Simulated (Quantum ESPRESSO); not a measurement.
# Bands by layer and vacuum level of monolayer GaS, strain +3 %, part 4 of 5

Aim: the bands that angle-resolved photoemission would see on monolayer GaS, strain +3 %, and the vacuum level.

Quantum ESPRESSO 7.5; DFT, PBEsol, plane waves, ultrasoft GBRV pseudopotentials, scalar-relativistic.

So far, gap on the k-mesh (eV): step 3 (relaxation) 1.81; step 4 (self-consistent run) 1.80.

## Step 6: Bands by layer

The bands are solved at chosen points on the fixed potential, and their plane-wave coefficients give each state's share by layer.

Contents of bands.in:

```
&control
  calculation = 'bands'
  prefix = 'pes'
  outdir = './tmp'
  pseudo_dir = './pp'
  verbosity = 'high'
/
&system
  ibrav = 0
  nat = 4
  ntyp = 2
  ecutwfc = 40.0
  ecutrho = 200.0
  occupations = 'smearing'
  nbnd = 33
  smearing = 'fd'
  degauss = 0.00147
/
&electrons
  conv_thr = 2.4e-08
  mixing_beta = 0.3
  electron_maxstep = 120
  mixing_mode = 'local-TF'
  diago_full_acc = .true.
/
ATOMIC_SPECIES
S 32.0600 s_pbesol_v1.4.uspp.F.UPF
Ga 69.7230 ga_pbesol_v1.4.uspp.F.UPF
CELL_PARAMETERS angstrom
 3.692549880 0.000000000 0.000000000
 -1.846274940 3.197840510 0.000000000
 0.000000000 0.000000000 19.650000170
ATOMIC_POSITIONS crystal
S 0.666666670 0.333333330 0.613667010
Ga 0.333333330 0.666666670 0.561805800
Ga 0.333333330 0.666666670 0.438194200
S 0.666666670 0.333333330 0.386332990
K_POINTS crystal
48
 0.33333333 0.33333333 0.00000000 1
 0.31666667 0.31666667 0.00000000 1
 0.30000000 0.30000000 0.00000000 1
 0.28333333 0.28333333 0.00000000 1
 0.26666667 0.26666667 0.00000000 1
 0.25000000 0.25000000 0.00000000 1
 ! [... 40 more points ...]
 0.36666667 0.26666667 0.00000000 1
 0.35000000 0.30000000 0.00000000 1
```

Command:

```sh
$ OMP_NUM_THREADS=1 mpirun -n 4 pw.x -nk 4 -in bands.in > bands.out
```

What it wrote:

```text
[banner, memory and clock lines left out]
Program PWSCF v.7.5 starts

          URL

     Atomic positions and unit cell read from directory:
     ./tmp/pes.save/

     Message from routine setup:
     using ibrav=0 with symmetry is DISCOURAGED, use correct ibrav instead

     G-vector sticks info

     bravais-lattice index     =            0
     lattice parameter (alat)  =       6.9779  a.u.
     unit-cell volume          =    1565.8218 (a.u.)^3
     number of atoms/cell      =            4
     number of atomic types    =            2
     number of electrons       =        50.00
     number of Kohn-Sham states=           33
     kinetic-energy cutoff     =      40.0000  Ry
     charge density cutoff     =     200.0000  Ry
     Exchange-correlation= SLA  PW   PSX  PSC
                           (   1   4  10   8   0   0   0)

     celldm(1)=   6.977908  celldm(2)=   0.000000  celldm(3)=   0.000000
     celldm(4)=   0.000000  celldm(5)=   0.000000  celldm(6)=   0.000000

     crystal axes: (cart. coord. in units of alat)
               a(1) = (   1.000000   0.000000   0.000000 )
               a(2) = (  -0.500000   0.866025   0.000000 )
               a(3) = (   0.000000   0.000000   5.321526 )

     reciprocal axes: (cart. coord. in units 2 pi/alat)
               b(1) = (  1.000000  0.577351 -0.000000 )
               b(2) = (  0.000000  1.154701  0.000000 )
               b(3) = (  0.000000 -0.000000  0.187916 )

     PseudoPot. # 1 for S  read from file:
     ./pp/s_pbesol_v1.4.uspp.F.UPF
     Pseudo is Ultrasoft + core correction, Zval =  6.0
     Generated by new atomic code, or converted to UPF format
     Using radial grid of  907 points,  6 beta functions with:
                l(1) =   0
                l(2) =   0
                l(3) =   1
                l(4) =   1
                l(5) =   2
                l(6) =   2
     Q(r) pseudized with  8 coefficients,  rinner =    1.300   1.300   1.300
                                                       1.300   1.300

     PseudoPot. # 2 for Ga read from file:
     ./pp/ga_pbesol_v1.4.uspp.F.UPF
     Pseudo is Ultrasoft + core correction, Zval = 19.0
     Generated by new atomic code, or converted to UPF format
     Using radial grid of  871 points,  6 beta functions with:
                l(1) =   0
                l(2) =   0
                l(3) =   1
                l(4) =   1
                l(5) =   2
                l(6) =   2
     Q(r) pseudized with  8 coefficients,  rinner =    1.250   1.250   1.250
                                                       1.250   1.250

     atomic species   valence    mass     pseudopotential
     S                 6.00    32.06000     S ( 1.00)
     Ga               19.00    69.72300     Ga( 1.00)

     12 Sym. Ops. (no inversion) found

                                    s                        frac. trans.

      isym =  1     identity

 cryst.   s( 1) = (     1          0          0      )
                  (     0          1          0      )
                  (     0          0          1      )

 cart.    s( 1) = (  1.0000000 -0.0000000  0.0000000 )
                  (  0.0000000  1.0000000  0.0000000 )
                  (  0.0000000  0.0000000  1.0000000 )

      isym =  2     180 deg rotation - cart. axis [0,1,0]

 cryst.   s( 2) = (    -1          0          0      )
                  (     1          1          0      )
                  (     0          0         -1      )

 cart.    s( 2) = ( -1.0000000  0.0000000  0.0000000 )
                  (  0.0000000  1.0000000  0.0000000 )
                  (  0.0000000  0.0000000 -1.0000000 )

      isym =  3     120 deg rotation - cryst. axis [0,0,1]

 cryst.   s( 3) = (     0          1          0      )
                  (    -1         -1          0      )
                  (     0          0          1      )

 cart.    s( 3) = ( -0.5000000 -0.8660258  0.0000000 )
                  (  0.8660250 -0.5000000  0.0000000 )
                  (  0.0000000  0.0000000  1.0000000 )

      isym =  4     120 deg rotation - cryst. axis [0,0,-1]

 cryst.   s( 4) = (    -1         -1          0      )
                  (     1          0          0      )
                  (     0          0          1      )

 cart.    s( 4) = ( -0.5000000  0.8660258  0.0000000 )
                  ( -0.8660250 -0.5000000  0.0000000 )
                  (  0.0000000  0.0000000  1.0000000 )

      isym =  5     180 deg rotation - cryst. axis [1,-1,0]

 cryst.   s( 5) = (     0         -1          0      )
[...]
cart.    s( 5) = (  0.5000000 -0.8660258  0.0000000 )
[...]
isym =  6     180 deg rotation - cryst. axis [2,1,0]

 cryst.   s( 6) = (     1          1          0      )
[...]
cart.    s( 6) = (  0.5000000  0.8660258  0.0000000 )
[...]
isym =  7     inv. 180 deg rotation - cart. axis [0,0,1]

 cryst.   s( 7) = (     1          0          0      )
[...]
cart.    s( 7) = (  1.0000000 -0.0000000  0.0000000 )
[...]
isym =  8     inv. 180 deg rotation - cart. axis [1,0,0]

 cryst.   s( 8) = (    -1          0          0      )
[...]
cart.    s( 8) = ( -1.0000000  0.0000000  0.0000000 )
[...]
isym =  9     inv.  60 deg rotation - cryst. axis [0,0,1]

 cryst.   s( 9) = (    -1         -1          0      )
[...]
cart.    s( 9) = ( -0.5000000  0.8660258  0.0000000 )
[...]
isym = 10     inv.  60 deg rotation - cryst. axis [0,0,-1]

 cryst.   s(10) = (     0          1          0      )
[...]
cart.    s(10) = ( -0.5000000 -0.8660258  0.0000000 )
[...]
isym = 11     inv. 180 deg rotation - cryst. axis [0,1,0]

 cryst.   s(11) = (     1          1          0      )
                  (     0         -1          0      )
                  (     0          0          1      )

 cart.    s(11) = (  0.5000000  0.8660258  0.0000000 )
                  (  0.8660250 -0.5000000  0.0000000 )
                  (  0.0000000  0.0000000  1.0000000 )

      isym = 12     inv. 180 deg rotation - cryst. axis [1,1,0]

 cryst.   s(12) = (     0         -1          0      )
                  (    -1          0          0      )
                  (     0          0          1      )

 cart.    s(12) = (  0.5000000 -0.8660258  0.0000000 )
                  ( -0.8660250 -0.5000000  0.0000000 )
                  (  0.0000000  0.0000000  1.0000000 )

   Cartesian axes

     site n.     atom                  positions (alat units)
         1        S      tau(   1) = (   0.5000000   0.2886750   3.2656449  )
[...]
k(    1) = (   0.3333333   0.5773505   0.0000000), wk =   0.0416667
        k(    2) = (   0.3166667   0.5484830   0.0000000), wk =   0.0416667
        k(    3) = (   0.3000000   0.5196155   0.0000000), wk =   0.0416667
        k(    4) = (   0.2833333   0.4907480   0.0000000), wk =   0.0416667
        k(    5) = (   0.2666667   0.4618804   0.0000000), wk =   0.0416667
        k(    6) = (   0.2500000   0.4330129   0.0000000), wk =   0.0416667
        k(    7) = (   0.2333333   0.4041454   0.0000000), wk =   0.0416667
        k(    8) = (   0.2166667   0.3752779   0.0000000), wk =   0.0416667
        k(    9) = (   0.2000000   0.3464103   0.0000000), wk =   0.0416667
        k(   10) = (   0.1833333   0.3175428   0.0000000), wk =   0.0416667
        k(   11) = (   0.1666667   0.2886753   0.0000000), wk =   0.0416667
        k(   12) = (   0.1500000   0.2598077   0.0000000), wk =   0.0416667
        k(   13) = (   0.1333333   0.2309402   0.0000000), wk =   0.0416667
        k(   14) = (   0.1166667   0.2020727   0.0000000), wk =   0.0416667
        k(   15) = (   0.1000000   0.1732052   0.0000000), wk =   0.0416667
        k(   16) = (   0.0833333   0.1443376   0.0000000), wk =   0.0416667
[...]
cryst. coord.
[...]
k(   41) = (   0.4666667   0.0666667   0.0000000), wk =   0.0416667
        k(   42) = (   0.4500000   0.1000000   0.0000000), wk =   0.0416667
        k(   43) = (   0.4333333   0.1333333   0.0000000), wk =   0.0416667
        k(   44) = (   0.4166667   0.1666667   0.0000000), wk =   0.0416667
        k(   45) = (   0.4000000   0.2000000   0.0000000), wk =   0.0416667
        k(   46) = (   0.3833333   0.2333333   0.0000000), wk =   0.0416667
        k(   47) = (   0.3666667   0.2666667   0.0000000), wk =   0.0416667
        k(   48) = (   0.3500000   0.3000000   0.0000000), wk =   0.0416667

     Dense  grid:    74771 G-vectors     FFT dimensions: (  32,  32, 180)

     Smooth grid:    53423 G-vectors     FFT dimensions: (  30,  30, 150)

     Dynamical RAM for                 wfc:       3.37 MB

     Dynamical RAM for     wfc (w. buffer):       3.37 MB

     Dynamical RAM for           str. fact:       2.28 MB

     Dynamical RAM for           local pot:       0.00 MB

     Dynamical RAM for          nlocal pot:       7.35 MB

     Dynamical RAM for                qrad:       2.27 MB

     Dynamical RAM for          rho,v,vnew:       7.64 MB

     Dynamical RAM for           G-vectors:       4.69 MB

     Dynamical RAM for          h,s,v(r/c):       0.20 MB

     Dynamical RAM for          <psi|beta>:       0.04 MB

     Dynamical RAM for                 psi:       6.74 MB

     Dynamical RAM for                hpsi:       6.74 MB

     Dynamical RAM for                spsi:       6.74 MB

     Dynamical RAM for      wfcinit/wfcrot:       6.76 MB

     Dynamical RAM for           addusdens:      54.48 MB

     The potential is recalculated from file :
     ./tmp/pes.save/charge-density

     negative rho (up, down):  3.383E-04 0.000E+00
     Starting wfcs are   32 randomized atomic wfcs +    1 random wfcs

     Band Structure Calculation
     Davidson diagonalization with overlap

     Computing kpt #:     1  of    12 on this pool

     Computing kpt #:     2  of    12 on this pool

     Computing kpt #:     3  of    12 on this pool

     Computing kpt #:     4  of    12 on this pool

     Computing kpt #:     5  of    12 on this pool

     Computing kpt #:     6  of    12 on this pool

     Computing kpt #:     7  of    12 on this pool

     Computing kpt #:     8  of    12 on this pool

     Computing kpt #:     9  of    12 on this pool

     Computing kpt #:    10  of    12 on this pool

     Computing kpt #:    11  of    12 on this pool

     Computing kpt #:    12  of    12 on this pool

     ethr =  4.80E-11,  avg # of iterations = 57.1

     End of band structure calculation

          k = 0.3333 0.5774 0.0000 (  6717 PWs)   bands (ev):

   -95.0509 -95.0509 -95.0498 -95.0498 -95.0198 -95.0034 -15.9613 -15.8920
   -15.8017 -15.7258 -15.6466 -15.6134 -15.6029 -15.5114 -15.5072 -15.3674
   -13.0540 -12.9425  -8.3084  -7.3255  -5.7772  -5.3491  -3.7630  -3.0559
    -2.9020   1.2682   2.3389   3.5284   4.4629   5.1592   6.0124   6.7841
     7.0507

          k = 0.3167 0.5485 0.0000 (  6719 PWs)   bands (ev):

   -95.0510 -95.0509 -95.0498 -95.0498 -95.0198 -95.0033 -15.9611 -15.8916
   -15.8017 -15.7256 -15.6470 -15.6131 -15.6029 -15.5129 -15.5058 -15.3676
   -13.0634 -12.9506  -8.3055  -7.3234  -5.7495  -5.3206  -3.7951  -3.0619
    -2.8748   1.2861   2.3287   3.5160   4.4694   5.0941   5.9688   6.7771
     6.9024

          k = 0.3000 0.5196 0.0000 (  6717 PWs)   bands (ev):

   -95.0510 -95.0509 -95.0498 -95.0498 -95.0198 -95.0033 -15.9605 -15.8905
   -15.8018 -15.7248 -15.6481 -15.6122 -15.6031 -15.5153 -15.5034 -15.3683
   -13.0938 -12.9765  -8.2907  -7.3091  -5.6706  -5.2412  -3.8884  -3.0811
    -2.7938   1.3386   2.3057   3.4782   4.4839   4.9480   5.9019   6.6016
     6.7268

          k = 0.2833 0.4907 0.0000 (  6701 PWs)   bands (ev):

   -95.0509 -95.0509 -95.0498 -95.0497 -95.0197 -95.0033 -15.9591 -15.8883
   -15.8019 -15.7236 -15.6494 -15.6112 -15.6036 -15.5176 -15.5010 -15.3695
   -13.1468 -13.0217  -8.2557  -7.2715  -5.5480  -5.1205  -4.0244  -3.1142
    -2.6728   1.4204   2.2802   3.4177   4.4937   4.7757   5.8551   6.2916
     6.6216

          k = 0.2667 0.4619 0.0000 (  6725 PWs)   bands (ev):

[...]
6.4602

          k = 0.2500 0.4330 0.0000 (  6719 PWs)   bands (ev):

[...]
6.2643

          k = 0.2333 0.4041 0.0000 (  6719 PWs)   bands (ev):

[...]
6.2756

          k = 0.2167 0.3753 0.0000 (  6713 PWs)   bands (ev):

[...]
6.3502

          k = 0.2000 0.3464 0.0000 (  6723 PWs)   bands (ev):

[...]
6.1725

          k = 0.1833 0.3175 0.0000 (  6697 PWs)   bands (ev):

[...]
5.9100

          k = 0.1667 0.2887 0.0000 (  6711 PWs)   bands (ev):

[...]
5.6641

          k = 0.1500 0.2598 0.0000 (  6701 PWs)   bands (ev):

[...]
5.4462

          k = 0.1333 0.2309 0.0000 (  6683 PWs)   bands (ev):

[...]
5.2687

          k = 0.1167 0.2021 0.0000 (  6677 PWs)   bands (ev):

[...]
5.1821

          k = 0.1000 0.1732 0.0000 (  6649 PWs)   bands (ev):

[...]
5.1635

          k = 0.0833 0.1443 0.0000 (  6639 PWs)   bands (ev):

[...]
5.0847

[...]
k = 0.4667 0.3464 0.0000 (  6689 PWs)   bands (ev):

[...]
7.3464

          k = 0.4500 0.3753 0.0000 (  6707 PWs)   bands (ev):

[...]
7.4712

          k = 0.4333 0.4041 0.0000 (  6705 PWs)   bands (ev):

[...]
7.5678

          k = 0.4167 0.4330 0.0000 (  6715 PWs)   bands (ev):

[...]
7.4806

          k = 0.4000 0.4619 0.0000 (  6705 PWs)   bands (ev):

[...]
7.3442

          k = 0.3833 0.4907 0.0000 (  6713 PWs)   bands (ev):

[...]
7.1826

          k = 0.3667 0.5196 0.0000 (  6719 PWs)   bands (ev):

   -95.0510 -95.0509 -95.0498 -95.0497 -95.0198 -95.0034 -15.9611 -15.8911
   -15.8017 -15.7246 -15.6486 -15.6115 -15.6027 -15.5158 -15.5030 -15.3680
   -13.0840 -12.9683  -8.3128  -7.3362  -5.6614  -5.2254  -3.8533  -3.0757
    -2.8356   1.3304   2.2765   3.4855   4.4488   4.8373   5.7174   6.8676
     7.0414

          k = 0.3500 0.5485 0.0000 (  6717 PWs)   bands (ev):

   -95.0509 -95.0509 -95.0498 -95.0498 -95.0199 -95.0033 -15.9612 -15.8917
   -15.8017 -15.7256 -15.6471 -15.6130 -15.6028 -15.5130 -15.5057 -15.3676
   -13.0622 -12.9496  -8.3084  -7.3269  -5.7483  -5.3185  -3.7899  -3.0612
    -2.8810   1.2853   2.3249   3.5170   4.4663   5.0755   5.9310   6.8045
     6.9968

     XML data file, pseudopotentials, collected wavefunctions

                                        0.00s GPU  (     751 calls)
```

Run time: 72 s. Hardware: 4 MPI ranks of Intel Xeon at 2.70GHz, shared host.

A(k,E), total over k along the path and E. Zero: valence-band maximum.

Ten even steps from '_' (0.0 eV⁻¹) to '@' (6.3 eV⁻¹), each cell a mean:
```
....________..--++==::______..--++**++==--..____..::--......
....::::::::::..____::++==++--..::______::++==++====::::....
______________::----..______....____________________________
..::::::--==++==::::::______..::..__________________..::::..
....::::..______::..__::::--....--==--::__________----::....
..__________________::______::..____..--======--++::______..
______________________::::::________________....____________
____________________________________________________________
____________________________________________________________
________________::::::______::::::__________________________
________..::::..______..::..______..::::____________________
____..::..______________....____________::::..______________
====::__________..==++@@@@@@**++--..________..::::::--====++
......::::::--++======______--==--==**##++++------......__..
::::::____::==::::::__________..--::....::----==++==::::::::
______==##==::::....::::::::::::..::______..::::::--::______
..::----..______::______________::....::::..______..::--::..
--::..________::__________________....________________..::--
__________....______________________....____________________
______..::..__________________________....__________________
--::::..____..::--::::::::::::::--::..____::::....::::::::--
______..::..__________________________..::__________________
```
Columns: k along the path (Å⁻¹) from 0 to 2.68; rows upwards: E (eV) from -6.65 to 5.40.

(Continued in part 5 of 5.)

[Logs are printed without paths, hosts, clocks, repeated set-up lines and the standing remarks that a program may print on its own settings, such as how far it seeks lower states.]

[Hosts, paths, dates, database ids (printed as entryN), source tags and the programs' standing remarks are cut or masked in the printed files.]

[Maps of the electrostatic potential energy from the unnamed code leave out the sawtooth potential of an applied field or a dipole correction, so their vacuum need not be flat; work functions include it.]
